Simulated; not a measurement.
# Ce3Sn: unfolded bands, part 3 of 3

How much of the parent's band structure survives the superstructure in Ce3Sn? Spin–orbit coupling is left out of the bands unless a step names it.

DFT, LDA+U, plane-wave PAW, default files, scalar-relativistic (the session's first sound run).

So far. Step 2 (Unfolding onto the small cell): At the Fermi level the DOS is 4.70 states/eV a cell, and on the broadened curves Ce 5d holds 82 % of the total there.

In doubt: a part-filled 4f shell, where there is one, can sit in one of many states, so energies may not be the lowest and differences between runs may mislead; derivatives with an open 4f shell can jump between states, which bears on forces and vibrations.

## Step 3: With PBEsol

This step: DFT, PBEsol+U, plane-wave PAW, default files, scalar-relativistic.

The run is repeated with PBEsol on the same cell, to see how much the levels hang on the functional.

input.yaml reads:

```yaml
crystal:
  lattice:
    - [4.927, 0.0, 0.0]
    - [0.0, 4.927, 0.0]
    - [0.0, 0.0, 4.927]
  atoms:
    - { symbol: Ce, position: [0.5, 0.5, 0.0], spin: 1.0 }
    - { symbol: Ce, position: [0.5, 0.0, 0.5], spin: 1.0 }
    - { symbol: Ce, position: [0.0, 0.5, 0.5], spin: 1.0 }
    - { symbol: Sn, position: [0.0, 0.0, 0.0] }
magnetization:
  spin_polarized: true
kpoints:
  mp_grid: { grid: [8, 8, 8] }
scf:
  occupations: { method: fermi_dirac, width: 0.05 }
  n_extra_bands: 10
hamiltonian:
  xc: pbesol
  pseudopotentials: { kind: paw }
  hubbard: [{ species: Ce, l: f, u_eff: 5 }]
output:
  forces: true
  stress: true
  eigenstates:
    kpoints:
      - [0.0, 0.0, 0.0]
      - [0.0, 0.08333333, 0.0]
      - [0.0, 0.16666667, 0.0]
      - [0.0, 0.25, 0.0]
      - [0.0, 0.33333333, 0.0]
      - [0.0, 0.41666667, 0.0]
      # [... 44 more points ...]
      - [0.16666667, 0.0, 0.0]
      - [0.08333333, 0.0, 0.0]
    e_range: [-9.0, 4.0]
    unfold: { supercell_matrix: [[-1, 1, 1], [1, -1, 1], [1, 1, -1]] }
```

Launch:

```sh
$ dft run input.yaml --threads 4 --pin off --max-ram 8192MiB --backend cpu --events-out ev --progress --plain --runs-dir out
```

Numbers of over 12 decimals in the logs are rounded to 6 here.

The program printed:

```text
[...]
Crystal: 4 atoms, lattice volume = 119.605 Å³
Basis set: ecut = 420 eV, 2325 PW (Γ), exchange–correlation on 72×72×72 points (8 copies of the dense FFT grid, shifted against one another)
Bands: 53, of which v1, the nominal top of the filled ones, is band 25 counted from 1 (24 counted from 0)
Symmetry: 48 space group operations
[...]
k-points: 35 of 512
[...]
SCF iter   1: F=—  HF=-25407.305916 eV  |F-HF|=—  |Δ(HF+E_count)|=         —  Δρ=9.56e-2 (↑3.76e-2 ↓9.56e-2)  dr2=9.19e0  dr2_m=1.50e0  M=3.110 μB ∫|m|=3.118 μB  β_m=0.30  ethr=3.10e-3  ⟨swp⟩=5.9  Hψ=15248  notcnv=0  defer=63
[...]
SCF iter   6: F=—  HF=-25403.219839 eV  |F-HF|=—  |Δ(HF+E_count)|=   2.19e-3  Δρ=1.85e-4 (↑1.85e-4 ↓1.60e-4)  dr2=5.34e-5  dr2_m=2.16e-5  M=3.572 μB ∫|m|=3.622 μB  β_m=0.96  ethr=1.35e-6  ⟨swp⟩=2.0  Hψ=6135  notcnv=0
Bands: 35, of which v1, the nominal top of the filled ones, is band 25 counted from 1 (24 counted from 0)
[...]
SCF iter   1: F=—  HF=-25391.547343 eV  |F-HF|=—  |Δ(HF+E_count)|=         —  Δρ=3.86e-2 (↑3.86e-2 ↓3.81e-2)  dr2=1.33e0  dr2_m=1.42e0  M=-4.386 μB ∫|m|=8.317 μB  ethr=2.00e-6  ⟨swp⟩=9.2  Hψ=17687  notcnv=0  defer=29
[...]
SCF iter  15: F=-25403.339726 eV  HF=-25403.339726 eV  |F-HF|=7.48e-9  |Δ(HF+E_count)|=   3.78e-8  Δρ=1.57e-6 (↑1.30e-6 ↓1.57e-6)  dr2=1.50e-8  dr2_m=6.30e-10  M=4.025 μB ∫|m|=4.103 μB  ethr=2.00e-10  ⟨swp⟩=22.6  Hψ=24355  notcnv=0
SCF 1 converged in 15 iterations: F = -25403.339726 eV  dr2 = 1.50e-8
[...]
NSCF: frozen V_eff on 52 k-points
SCF converged after 21 iterations (6 of them in the search for the orbital order of the open f shells)
Magnetization: 4.0251 μB (27.0126 up, 22.9874 down)
Absolute magnetization: 4.0724 μB (∫|ρ↑−ρ↓|, with the PAW one-centre terms)
[...]
Per-site moments (μB) at R_I (Å): [(1.198930, 1.437115), (1.198930, 1.437115), (1.198930, 1.437115), (-0.00976368, 1.437115)]
Free energy (F): -25403.339726 eV
[...]
Internal energy: -25403.302128 eV  (E = F + TS)
E sigma→0 (E₀):  -25403.320927 eV
Entropy (-TS):   -0.037598 eV (-9.400 meV/atom)
Fermi energy:    13.168749 eV
[...]
--- Stress (GPa, compression-positive) ---
        0.126554      -0.000000       0.000000
        0.000000       0.126554       0.000000
        0.000000       0.000000       0.126554
  P = ⅓ Tr σ = 0.1266 GPa (1.266 kbar)
--- Band table (eV; the first three rows and the last of 70) ---
  k-point 0 ↑: bands = [... 21 lower, 10.8087, 11.6389, 11.6389, 11.7915, 11.7915, 11.7915, 13.2276, 13.2276, ... 6 higher]
  k-point 1 ↑: bands = [... 21 lower, 10.7949, 11.3936, 11.8022, 11.8022, 11.8306, 11.8412, 13.1433, 13.2286, ... 6 higher]
  k-point 2 ↑: bands = [... 21 lower, 10.7705, 10.8664, 11.7407, 11.7407, 11.9754, 12.3366, 13.3342, 13.4436, ... 6 higher]
  k-point 34 ↓: bands = [... 21 lower, 12.5941, 12.5941, 12.5941, 14.7170, 14.7170, 14.7170, 15.7518, 15.7518, ... 6 higher]
Occupation matrices written to <dir>
```

Wall time 64 s (4 threads of Intel Xeon Platinum 8375C at 2.90GHz (Ice Lake), shared host); peak memory 0.91 GiB.

This step gave:

| Quantity | Value |
| --- | --- |
| free energy | -25403.3397 eV |
| energy at zero smearing | -25403.3209 eV |
| smearing term TS | 0.03760 eV |
| Fermi energy | 13.17 eV |
| magnetization | 4.025 μB |
| absolute magnetization | 4.072 μB |
| site moments | 1.199, 1.199, 1.199, -0.009764 μB |
| pressure | 0.1266 GPa |

A(k,E), total, spin up over k along the path and E. Zero: Fermi level.

Ten even steps from '0' (0.00 eV⁻¹) to '9' (3.89 eV⁻¹), each cell a mean:
```
100000000000000011000000000000
941022222211113697335522310232
122210001233332212221111122100
012200000021110000000001013000
002310001101100000011221011100
011011111001200101110000221111
110001221011122111110000100112
000110001111000000001223100010
111123441110000111012111221244
001111223210011100111221012211
232233333345433222323222332333
100011110000010011011000000001
000100000000000000000000000000
000000000000000000000000000000
000000000000000000000000000000
000000000000000000000000000000
000000000000000000000000000000
000000000000000000000000000000
000100000000010000010000000000
010000000000000100100000000000
100000000000000011000000000000
000000000000000000000000000000
```
Columns: k along the path (Å⁻¹) from 0 to 5.72 (not evenly spaced); rows upwards: E (eV) from -8.7 to 3.36.

Peaks of A(k,E) at the labelled points: for each region the eleven nearest the zero at most, each over 6 % of that point's highest, and the highest may be left out; weight and spread sum the levels within three half widths or 0.3 eV, so near peaks share levels. Peaks of the spectral function, the first 40 of 64 rows:

```
point  weight on  E (eV)  A (1/eV)  weight near the peak  rms spread of levels (eV)
    Γ      total   -7.72      2.91                 0.994                       0.03
    Γ      total   -3.04     0.964                 0.487                      0.115
    Γ      total   -2.82     1.016                 0.487                      0.115
    Γ      total   -2.36     2.209                 0.665                          0
    Γ      total   -1.38     1.376                 0.547                      0.108
    Γ      total   -0.92     1.049                 0.369                      0.103
    Γ      total    0.14     2.378                  0.96                      0.057
    Γ      total    2.72     9.302                 6.689                      0.181
    Γ      total       3     10.92                 7.424                      0.189
    Γ      total     3.2     8.081                 4.269                      0.108
    X      total   -7.72     0.984                 0.335                       0.03
    X      total   -3.04     1.018                 0.504                      0.115
    X      total   -2.82     1.091                 0.504                      0.115
    X      total   -2.36     2.629                 0.778                          0
    X      total   -1.38     3.987                 2.151                       0.14
    X      total   -1.18     3.169                 2.426                      0.194
    X      total   -0.94     3.424                 1.544                      0.119
    X      total     0.1     4.125                  1.68                      0.057
    X      total     2.7     1.892                 0.887                      0.114
    X      total    3.22     1.398                 0.577                      0.106
    U      total   -2.36     3.457                 1.383                      0.113
    U      total    -1.8     3.205                 1.545                      0.105
    U      total   -1.64     2.798                 1.545                      0.105
    U      total   -0.78     1.935                 0.541                          0
    U      total   -0.38     2.195                 0.731                      0.066
    U      total    0.24     0.491                 0.116                      0.074
    U      total     0.9      1.77                 0.579                      0.083
    U      total    1.26     1.888                 0.569                      0.035
    U      total    2.02     1.264                 0.577                       0.13
    U      total    2.34     2.185                 0.759                      0.083
    U      total    2.68     2.303                 0.885                       0.12
    K      total   -2.36     3.457                 1.383                      0.113
    K      total    -1.8     3.205                 1.545                      0.105
    K      total   -1.64     2.798                 1.545                      0.105
    K      total   -0.78     1.935                 0.541                          0
    K      total   -0.38     2.195                 0.731                      0.066
    K      total    0.24     0.491                 0.116                      0.074
    K      total     0.9      1.77                 0.579                      0.083
    K      total    1.26     1.888                 0.569                      0.035
    K      total    2.02     1.264                 0.577                       0.13
```

Levels are drawn here with a half width of 0.1 eV, so heights of A(k,E) don't compare between steps with other widths.

## Step 4: Another try

In this try the input is made faulty on purpose, to show what that does.

This step: DFT, LDA+U, plane-wave PAW, default files, scalar-relativistic; changed: scf.occupations = {"method": "fermi_dirac", "width": 5.0}, scf.max_iter = 50.

input.yaml, the sections that differ from step 3:

```yaml
scf:
  occupations: { method: fermi_dirac, width: 5.0 }
  n_extra_bands: 10
  max_iter: 50
hamiltonian:
  xc: lda
  pseudopotentials: { kind: paw }
  hubbard: [{ species: Ce, l: f, u_eff: 5 }]
output:
  forces: true
  stress: true
  eigenstates:
    kpoints:
      - [0.0, 0.0, 0.0]
      - [0.0, 0.25, 0.0]
      - [0.0, 0.5, 0.0]
      - [0.0, -0.25, 0.0]
      - [0.125, 0.0, 0.125]
      - [0.25, 0.0, 0.25]
      # [... 10 more points ...]
      - [0.5, 0.0, 0.0]
      - [0.25, 0.0, 0.0]
    e_range: [-9.0, 4.0]
    unfold: { supercell_matrix: [[-1, 1, 1], [1, -1, 1], [1, 1, -1]] }
# crystal, magnetization, kpoints: as in step 3
```

The program printed:

```text
Ce: projections on atomic orbitals take those of the free atom [Kr 4d10] 4f1 5s2 5p6 5d1 6s2, of charge +0.00 (hamiltonian.pseudopotentials.projection_atoms); the dataset's partial waves leave at most 1.4e-5 of an orbital's norm unspanned inside its sphere
Sn: projections on atomic orbitals take those of the free atom [Kr] 4d10 5s2 5p2, of charge +0.00 (hamiltonian.pseudopotentials.projection_atoms); the dataset's partial waves leave at most 5.0e-6 of an orbital's norm unspanned inside its sphere
scf.n_extra_bands = 10 over 25 filled bands (N_el = 50.0): the run solves 35 bands
Engine: dft, x86_64-unknown-linux-gnu
Pseudopotentials: kind: paw
Pseudopotential: Ce, paw, valence charge 12, recommended cutoff 420 eV (normal), Ce.paw
Pseudopotential: Sn, paw, valence charge 14, recommended cutoff 420 eV (normal), Sn.paw
Functional definition: SPW92
  exchange = slater_x
  correlation = pw_c
Crystal: 4 atoms, lattice volume = 119.605 Å³
Basis set: ecut = 420 eV, 2325 PW (Γ)
Bands: 53, of which v1, the nominal top of the filled ones, is band 25 counted from 1 (24 counted from 0)
Symmetry: 48 space group operations
Space group: Pm-3m (ITA 221), of the structure as read, at distance tolerance 4.9e-5 Å
Magnetic group: BNS 221.92 (UNI 1594), of the structure as read, at distance tolerance 4.9e-5 Å
k-points: 35 of 512
Non-local potential: Ce, projectors of the file, l = 0: 3, l = 1: 2, l = 2: 2, l = 3: 3
Non-local potential: Sn, projectors of the file, l = 0: 2, l = 1: 2, l = 2: 2, l = 3: 2
PAW form: soft (Blöchl's): semilocal exchange-correlation on the pseudo side does not see the compensation charge
PAW frozen core: Ce, regenerated for the run's functional, and the local potential with it (the file was generated under x = pbe(κ = 0.804, μ = 0.219515), c = pbe(β = 0.066725))
PAW frozen core: Sn, regenerated for the run's functional, and the local potential with it (the file was generated under x = pbe(κ = 0.804, μ = 0.219515), c = pbe(β = 0.066725))
PAW one-centre angular grid: Ce, 590 points (default); XC on 64 Gauss nodes
PAW one-centre angular grid: Sn, 590 points (default); XC on 64 Gauss nodes
Initial density: superposition of atomic densities (chi_scale 0.1, normalization cell, long waves kept (reshape's long-wave potential 0.00 eV rms))
Initial wavefunctions: pseudopotential atomic-orbital guess
Functional: x = slater, c = lda
SCF iter   1: F=—  HF=-25206.333336 eV  |F-HF|=—  |Δ(HF+E_count)|=         —  Δρ=6.99e-2 (↑5.89e-2 ↓6.99e-2)  dr2=1.69e1  dr2_m=1.28e0  M=-0.388 μB ∫|m|=0.853 μB  β_m=0.30  ethr=3.10e-3  ⟨swp⟩=4.0  Hψ=12775  notcnv=0
preconditioner: auto → Kerker (q_TF=auto, 2.359 Å⁻¹)  [metal: Δε(μ)=0.014 eV  Ē_g=17.732 eV  σ=5.000 eV  W_gap=0.00  n_scr=26 (ndim 8)  ℏωp=22.5 eV  f_vac=0.002  D(μ)=3.20/eV (n_scr^D=18)]
[...]
SCF iter   6: F=—  HF=-25208.925988 eV  |F-HF|=—  |Δ(HF+E_count)|=   3.75e-1  Δρ=1.08e-3 (↑7.03e-4 ↓1.08e-3)  dr2=3.69e-3  dr2_m=7.52e-5  M=0.181 μB ∫|m|=1.525 μB  β_m=0.91  ethr=7.66e-5  ⟨swp⟩=3.4  Hψ=8914  notcnv=0
SCF iter   7: F=—  HF=-25209.170986 eV  |F-HF|=—  |Δ(HF+E_count)|=   2.45e-1  Δρ=8.53e-4 (↑8.53e-4 ↓4.31e-4)  dr2=1.64e-3  dr2_m=8.93e-5  M=0.276 μB ∫|m|=1.569 μB  β_m=0.95  ethr=7.37e-6  ⟨swp⟩=2.4  Hψ=7828  notcnv=0
SCF iter   8: F=—  HF=-25209.176803 eV  |F-HF|=—  |Δ(HF+E_count)|=   5.82e-3  Δρ=4.14e-4 (↑4.14e-4 ↓1.67e-4)  dr2=2.81e-4  dr2_m=3.11e-5  M=0.283 μB ∫|m|=1.578 μB  β_m=0.98  ethr=3.28e-6  ⟨swp⟩=2.3  Hψ=7001  notcnv=0
SCF iter   9: F=—  HF=-25176.141617 eV  |F-HF|=—  |Δ(HF+E_count)|=    3.30e1  Δρ=7.36e-2 (↑7.36e-2 ↓1.61e-2)  dr2=4.32e0  dr2_m=2.05e0  M=2.807 μB ∫|m|=3.336 μB  β_m=0.50  ethr=5.63e-7  ⟨swp⟩=3.1  Hψ=8100  notcnv=0  recentre
Bands: 35, of which v1, the nominal top of the filled ones, is band 25 counted from 1 (24 counted from 0)
Starting moments: Σ|m| = 3 μB on 3 of 4 sites
SCF iter   1: F=—  HF=-25173.518421 eV  |F-HF|=—  |Δ(HF+E_count)|=         —  Δρ=9.51e-2 (↑9.14e-2 ↓9.51e-2)  dr2=2.36e1  dr2_m=5.31e-1  M=0.340 μB ∫|m|=0.430 μB  β_m=0.30  ethr=3.10e-3  ⟨swp⟩=6.0  Hψ=10298  notcnv=0
preconditioner: auto → Kerker (q_TF=auto, 2.359 Å⁻¹)  [metal: Δε(μ)=0.039 eV  Ē_g=15.547 eV  σ=5.000 eV  W_gap=0.00  n_scr=26 (ndim 8)  ℏωp=22.5 eV  f_vac=0.002  D(μ)=1.80/eV (n_scr^D=6)]
spin=Collinear: Kerker preconditioning applied to the charge; magnetization (m = ρ↑ − ρ↓) channel mixes plain (no charge-response kernel on spin).
[...]
spin-set hold released at iteration 9 (site moments contracting): the magnetisation degrees of freedom join the quasi-Newton model from the next iteration; the mixer history was flushed
[...]
SCF iter  32: F=—  HF=-25168.253542 eV  |F-HF|=—  |Δ(HF+E_count)|=   3.93e-5  Δρ=1.13e-4 (↑1.13e-4 ↓4.73e-5)  dr2=1.48e-5  dr2_m=2.17e-6  M=-0.001 μB ∫|m|=0.131 μB  β_m=0.16  ethr=2.72e-9  ⟨swp⟩=7.3  Hψ=6815  notcnv=1
[...]
SCF iter  38: F=—  HF=-25168.254211 eV  |F-HF|=—  |Δ(HF+E_count)|=   1.93e-4  Δρ=1.47e-4 (↑1.47e-4 ↓1.20e-4)  dr2=4.51e-6  dr2_m=1.69e-5  M=0.002 μB ∫|m|=0.125 μB  β_m=0.14  ethr=2.72e-9  ⟨swp⟩=7.4  Hψ=6627  notcnv=1
SCF iter  39: F=—  HF=-25168.254212 eV  |F-HF|=—  |Δ(HF+E_count)|=   2.19e-7  Δρ=1.38e-4 (↑9.41e-5 ↓1.38e-4)  dr2=7.22e-6  dr2_m=1.19e-5  M=0.001 μB ∫|m|=0.122 μB  β_m=0.28  ethr=2.72e-9  ⟨swp⟩=2.3  Hψ=10171  notcnv=0
SCF iter  40: F=—  HF=-25168.254387 eV  |F-HF|=—  |Δ(HF+E_count)|=   1.75e-4  Δρ=1.46e-4 (↑8.97e-5 ↓1.46e-4)  dr2=6.67e-6  dr2_m=1.22e-5  M=0.001 μB ∫|m|=0.111 μB  β_m=0.73  ethr=2.72e-9  ⟨swp⟩=2.0  Hψ=10902  notcnv=0
SCF iter  41: F=—  HF=-25168.254401 eV  |F-HF|=—  |Δ(HF+E_count)|=   1.47e-5  Δρ=1.37e-4 (↑8.74e-5 ↓1.37e-4)  dr2=7.86e-6  dr2_m=9.86e-6  M=0.001 μB ∫|m|=0.108 μB  β_m=0.87  ethr=2.72e-9  ⟨swp⟩=1.9  Hψ=8875  notcnv=0
Occupation matrices written to <dir>
Error: did not converge after 41 iterations: onsite_residual = 1.75e-4 (threshold 1.00e-7), under the density mixer `msr1`, which `scf.mixing.algorithm: auto` chose by the deck's other keys (type `scf.mixing.algorithm: msr1` to keep it); the highest band holds charge, and too few bands can keep an SCF from converging: raise `scf.n_extra_bands` (try 248 bands in all); raise `scf.max_iter`, which need not help a stalle [...]
```

It took 44 s on 4 threads; peak memory 0.86 GiB.

No converged result was reached; the numbers in the log don't describe the system.

The program's message: “Error: did not converge after 41 iterations: onsite_residual = 1.75e-4 (threshold 1.00e-7), under the density mixer `msr1`, which `scf.mixing.algorithm: auto` chose by the deck's other keys (type `scf …”

The fault put into the input: a smearing of electronvolts (scf.occupations = {"method": "fermi_dirac", "width": 5.0}).

## Step 5: Results

| Quantity | Value |
| --- | --- |
| least gap of the main run, on its meshes and path | under 0.05 eV or none |
| weight of the stored levels near the edges (6 eV each way at most) held by levels of under half a state | 70 %, in 15.6 levels a point |
| strongest listed peak within 13 eV of the zero, at 1486.7 eV | 2.3 eV binding, mostly Ce 4f |
| strongest listed peak within 13 eV of the zero, at 21.2 eV | 0.3 eV binding, mostly Ce 5d |
| Ce 4f centre of the filled part | -2.27 eV (1.0 states an atom) |

What this shows: In Ce3Sn, 6 % of the unfolded weight of the stored levels near the edges (6 eV each way at most) lies in levels of weight 0.8 or more, which follow one band of the small cell, and 70 % in levels under 0.5; close or degenerate levels can share a band's weight without a visible splitting, and the cell has no clear gap on its mesh. At 21.2 eV the valence spectrum has its highest listed peaks within 10.8 eV at 0.3 eV (Ce 5d) and 1.4 eV (Ce 5d). At 1486.7 eV the valence spectrum has its highest listed peaks within 13 eV at 0.3 eV (Ce 5d), 2.3 eV (Ce 4f) and 7.0 eV (Sn 5s), and the deeper Sn 4d line at 20.6 eV is higher still (without the spin–orbit splitting that a measurement shows). The shell named is the one with most of the intensity, cross sections included, not always the one with most states there. The state is magnetic, reached from one typed start; no other magnetic start was tried. Band theory can't give the multiplets or the screened and unscreened peaks that open f shells show in photoemission, so the f part is a rough guide. Spin–orbit coupling is left out, which matters for the heavy atoms here. The small cell is a construct: the lattice that results if the sites told apart by the superstructure are taken as alike. No such crystal need exist. Point labels of the unfolded spectra are those of the small cell's ideal zone; band tables of other cells use their own zones, and a strained cell shifts the points a little. In an ordered cell, fractional weights come from the new period, which folds the small cell's bands onto each other and mixes them.

[Logs are printed without paths, hosts, clocks, repeated set-up lines and the standing remarks that a program may print on its own settings, such as how far it seeks lower states.]

[Hosts, paths, dates, database ids (printed as entryN), source tags and the programs' standing remarks are cut or masked in the printed files.]

[Maps of the electrostatic potential energy from the program leave out the sawtooth potential of an applied field or a dipole correction, so their vacuum need not be flat; work functions include it.]
